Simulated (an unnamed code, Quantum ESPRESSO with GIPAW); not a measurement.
# Solid-state NMR of KCaF3 by GIPAW, part 2 of 2

The task is to compute NMR shifts of KCaF3 site by site and to simulate its spectra.

Quantum ESPRESSO with GIPAW; PBEsol.

So far. Step 3 (Magnetic response): In this run the largest span is that of F(2) (site symmetry 1), with principal values 153.9, 180.7 and 346.5 ppm.

**4. Electric field gradients**

Level of this step: DFT, PBEsol, plane-wave PAW, default files, scalar-relativistic, field gradients (unnamed code).

43Ca and 39K have a quadrupole moment, which couples to the field gradient and broadens the lines. The gradient is a property of the ground-state density and needs no response; it is taken from a second code that counts the whole PAW charge. C_Q = eQV_zz/h, with Q = -0.0408 barn for 43Ca, 0.0603 barn for 39K.

This step: DFT, PBEsol, plane-wave PAW, default files (PAW set soft_2), scalar-relativistic, field gradients (unnamed code), on the same atoms.

The input, input.yaml:

```yaml
crystal:
  lattice:
    - [6.22062595, 0.0, 0.0]
    - [0.0, 8.71579992, 0.0]
    - [0.0, 0.0, 6.12777352]
  atoms:
    - { symbol: Ca, position: [0.0, 0.5, 0.0] }
    - { symbol: Ca, position: [0.5, 0.5, 0.5] }
    - { symbol: Ca, position: [0.5, 0.0, 0.5] }
    - { symbol: Ca, position: [0.0, 0.0, 0.0] }
    - { symbol: K, position: [0.96031085, 0.75, 0.50881232] }
    - { symbol: K, position: [0.53968915, 0.25, 0.00881232] }
    - { symbol: K, position: [0.46031085, 0.75, 0.99118768] }
    - { symbol: K, position: [0.03968915, 0.25, 0.49118768] }
    - { symbol: F, position: [0.028538, 0.75, 0.08165875] }
    - { symbol: F, position: [0.471462, 0.25, 0.58165875] }
    - { symbol: F, position: [0.528538, 0.75, 0.41834125] }
    - { symbol: F, position: [0.971462, 0.25, 0.91834125] }
    - { symbol: F, position: [0.29194532, 0.04299857, 0.20674961] }
    - { symbol: F, position: [0.20805468, 0.95700143, 0.70674961] }
    - { symbol: F, position: [0.79194532, 0.45700143, 0.29325039] }
    - { symbol: F, position: [0.70805468, 0.54299857, 0.79325039] }
    - { symbol: F, position: [0.70805468, 0.95700143, 0.79325039] }
    - { symbol: F, position: [0.79194532, 0.04299857, 0.29325039] }
    - { symbol: F, position: [0.20805468, 0.54299857, 0.70674961] }
    - { symbol: F, position: [0.29194532, 0.45700143, 0.20674961] }
kpoints:
  mp_grid: { grid: [3, 2, 3] }
scf:
  occupations: { method: fixed }
hamiltonian:
  xc: pbesol
  pseudopotentials: { kind: paw, frozen_core: stored }
output:
  forces: false
  stress: false
  efg: { quadrupole_moments_barn: { Ca: -0.0408, K: 0.0603 } }
```

Launch:

```console
$ dft run input.yaml --threads 4 --pin off --max-ram 16384MiB --backend cpu --events-out ev --progress --plain --runs-dir out
```

Output:

```text
[... set-up, SCF cycles and energies left out ...]
--- PAW observables at the nuclei: V_zz in 10²¹ V/m², potentials from the cell's mean, atoms counted from 1 ---
  atom   1  Ca V_zz =    +0.407413   η = 0.4355   by run symmetry: allowed   C_q = -0.4019 MHz
  atom   2  Ca V_zz =    +0.407413   η = 0.4355   by run symmetry: allowed   C_q = -0.4019 MHz
  atom   3  Ca V_zz =    +0.407413   η = 0.4355   by run symmetry: allowed   C_q = -0.4019 MHz
  atom   4  Ca V_zz =    +0.407413   η = 0.4355   by run symmetry: allowed   C_q = -0.4019 MHz
  atom   5  K  V_zz =    -1.080219   η = 0.3348   by run symmetry: allowed   C_q = -1.5750 MHz
  atom   6  K  V_zz =    -1.080219   η = 0.3348   by run symmetry: allowed   C_q = -1.5750 MHz
  atom   7  K  V_zz =    -1.080219   η = 0.3348   by run symmetry: allowed   C_q = -1.5750 MHz
  atom   8  K  V_zz =    -1.080219   η = 0.3348   by run symmetry: allowed   C_q = -1.5750 MHz
  atom   9  F  V_zz =    +1.269742   η = 0.1534   by run symmetry: allowed
  atom  10  F  V_zz =    +1.269742   η = 0.1534   by run symmetry: allowed
  atom  11  F  V_zz =    +1.269742   η = 0.1534   by run symmetry: allowed
  atom  12  F  V_zz =    +1.269742   η = 0.1534   by run symmetry: allowed
  atom  13  F  V_zz =    +1.217404   η = 0.4227   by run symmetry: allowed
  atom  14  F  V_zz =    +1.217404   η = 0.4227   by run symmetry: allowed
  atom  15  F  V_zz =    +1.217404   η = 0.4227   by run symmetry: allowed
  atom  16  F  V_zz =    +1.217404   η = 0.4227   by run symmetry: allowed
  atom  17  F  V_zz =    +1.217404   η = 0.4227   by run symmetry: allowed
  atom  18  F  V_zz =    +1.217404   η = 0.4227   by run symmetry: allowed
  atom  19  F  V_zz =    +1.217404   η = 0.4227   by run symmetry: allowed
  atom  20  F  V_zz =    +1.217404   η = 0.4227   by run symmetry: allowed
[the lines on potentials at the nuclei are left out]
```

Run time: 7.1 s. Hardware: 4 threads of Arm Neoverse N1, shared host; peak memory 0.96 GiB; 24 s of CPU time.

Among nuclei of half-integer spin the second-order effect is largest for 39K on K (spin 3/2, C_Q -1.58 MHz): at 9.4 T it moves the centre of gravity of the MAS line by -184 ppm from δ_iso, and by a quarter of that at twice the field, by δ_Q = −(3/40)(C_Q/ν0)²(1 + η²/3)[I(I+1) − 3/4]/[I²(2I−1)²] × 10⁶ ppm with ν0 = 18.7 MHz.

**5. From shieldings to shifts**

Spectra are read against a reference compound, and shifts rise as shieldings fall. A slope other than one corrects for the functional's tendency to overstate or understate differences of shielding.

Reference lines, from the same functional and files: 19F bound to cations with low empty d or f shells (Ca, Sc, Ti, La and kin; for O also their heavier kin), which semilocal functionals deshield too much: δ = (44.2 − σ) / 1.409, zero at CFCl3, fitted to 5 measured values, from CaF2, LaF3 and ScF3, with a scatter of 5.3 ppm r.m.s., on σ without the shape term; 43Ca: δ = (1116 − σ) / 1.218, zero at aqueous Ca2+, fitted to 5 measured values, from CaCl2, CaCrO4, Ca(OH)2, CaSO4·2H2O and CaO, with a scatter of 6.0 ppm r.m.s., with σ taken with the shape term of a sphere (7.7 ppm here). Kinds of site that fitted badly were split off after the misses were seen, so the scatter is that of the points kept.

Covalently bonded atoms count as neighbours within 1.18 times the sum of their radii. Otherwise a cation's neighbours lie within 1.2 times its shortest bond (1.3 for large cations, each anion's radius taken off where they differ), and an anion's are the cations that count it.

| site | atom no. | atoms in cell | surroundings | bonds (Å) | δ_iso (ppm) | C_Q (MHz) | η_Q |
| --- | --- | --- | --- | --- | --- | --- | --- |
| Ca | 1 | 4 | CaF6 | 2.245 | 21 | -0.40 | 0.44 |
| K | 5 | 4 | KF8 | 2.65 to 3.06 | - | -1.58 | 0.33 |
| F(1) | 9 | 4 | bound to Ca2K2 | 2.24 to 2.74 | -126.1 | - | - |
| F(2) | 13 | 8 | bound to Ca2K3 | 2.25 to 3.06 | -129.7 | - | - |

By surroundings the F shifts are 5-coordinate: -129.7; 4-coordinate: -126.1 ppm.

Simulated spectrum: 19F MAS at 62.5 kHz, 14.1 T (565.1 MHz), lines broadened by 2 ppm; rigid lattice, with dipolar and J couplings left out. Lines over 1.5 % of the strongest (ppm: area): -15.5: 0.02, -19.1: 0.05, -126.1: 0.50, -129.7: 1.00, -236.7: 0.02, -240.3: 0.04. Spinning sidebands lie 110.6 ppm apart.

At this broadening the 2 isotropic lines are resolved; in a real sample the residual dipolar coupling among these abundant spins may hide that.

Simulated spectrum, 43Ca fast MAS, 9.4 T (27.0 MHz), central transition to second order, lines broadened by 3 ppm; rigid lattice, with dipolar and J couplings and satellite transitions left out: a single narrow line at 20 ppm.

Simulated spectrum: 39K fast MAS, 9.4 T (18.7 MHz), central transition to second order, lines broadened by 6.1 ppm; the axis counts ppm from the isotropic position of K, as −Δσ; rigid lattice, with dipolar and J couplings and satellite transitions left out.

(offset (ppm), intensity): (13, 0.00), (-3, 0.00), (-18, 0.01), (-34, 0.39), (-48, 0.44), (-64, 0.48), (-80, 0.54), (-94, 0.63), (-110, 0.92), (-112, 0.98), (-126, 0.70), (-140, 0.60), (-156, 0.55), (-172, 0.52), (-187, 0.51), (-202, 0.52), (-217, 0.54), (-233, 0.60), (-248, 0.79), (-254, 1.00), (-263, 0.60), (-279, 0.43), (-294, 0.37), (-309, 0.33), (-325, 0.28), (-341, 0.09), (-355, 0.08), (-371, 0.08), (-386, 0.07), (-401, 0.07), (-417, 0.07), (-432, 0.07), (-447, 0.06), (-463, 0.00), (-478, 0.00), (-493, 0.00)

Most prominent maxima (ppm: height): -112: 0.98, -254: 1.00.

**6. What came out**

```
19F shift                        : -126.1, -129.7 ppm
43Ca shift                       : 21 ppm
43Ca size of C_Q                 : 0.40 MHz
39K shielding without shape term : 1196.2 ppm
39K size of C_Q                  : 1.58 MHz
```

What this shows: 19F has 2 sites, in the ratio 1:2: F(1) (bound to Ca2K2) at a shift of -126.1 and F(2) (bound to Ca2K3) at a shift of -129.7 ppm. The closest two lie 3.6 ppm apart, less than the scatter of the reference line; errors within one crystal cancel in part, but their order is not certain. 43Ca has one site (CaF6), with isotropic shift 21 ppm and C_Q -0.40 MHz. No sound run at another cutoff or mesh is at hand, so convergence rests on the f-sum rule and on experience with these files. Semilocal functionals place the empty 3d states of Ca too low, which is known to deshield neighbouring F too much. This build of gipaw.x prints that it is not audited and that its numbers are no references by themselves. It also reports spline_ps as false although the input sets it; why was not traced. The field gradients use PAW files made for PBE.

[Banner, clock, file and message-heading lines were taken out of the pw.x and gipaw.x logs.]

[Logs are printed without paths, hosts, clocks, repeated set-up lines and the standing remarks that a program may print on its own settings, such as how far it seeks lower states.]

[Hosts, paths, dates, database ids (printed as entryN), source tags and the programs' standing remarks are cut or masked in the printed files.]

[Where no reference line passes its bar on scatter, no shift is given, so a measured shift of this compound may stand uncompared.]

[This study's Quantum ESPRESSO runs used a patched development version (8.0dev).]
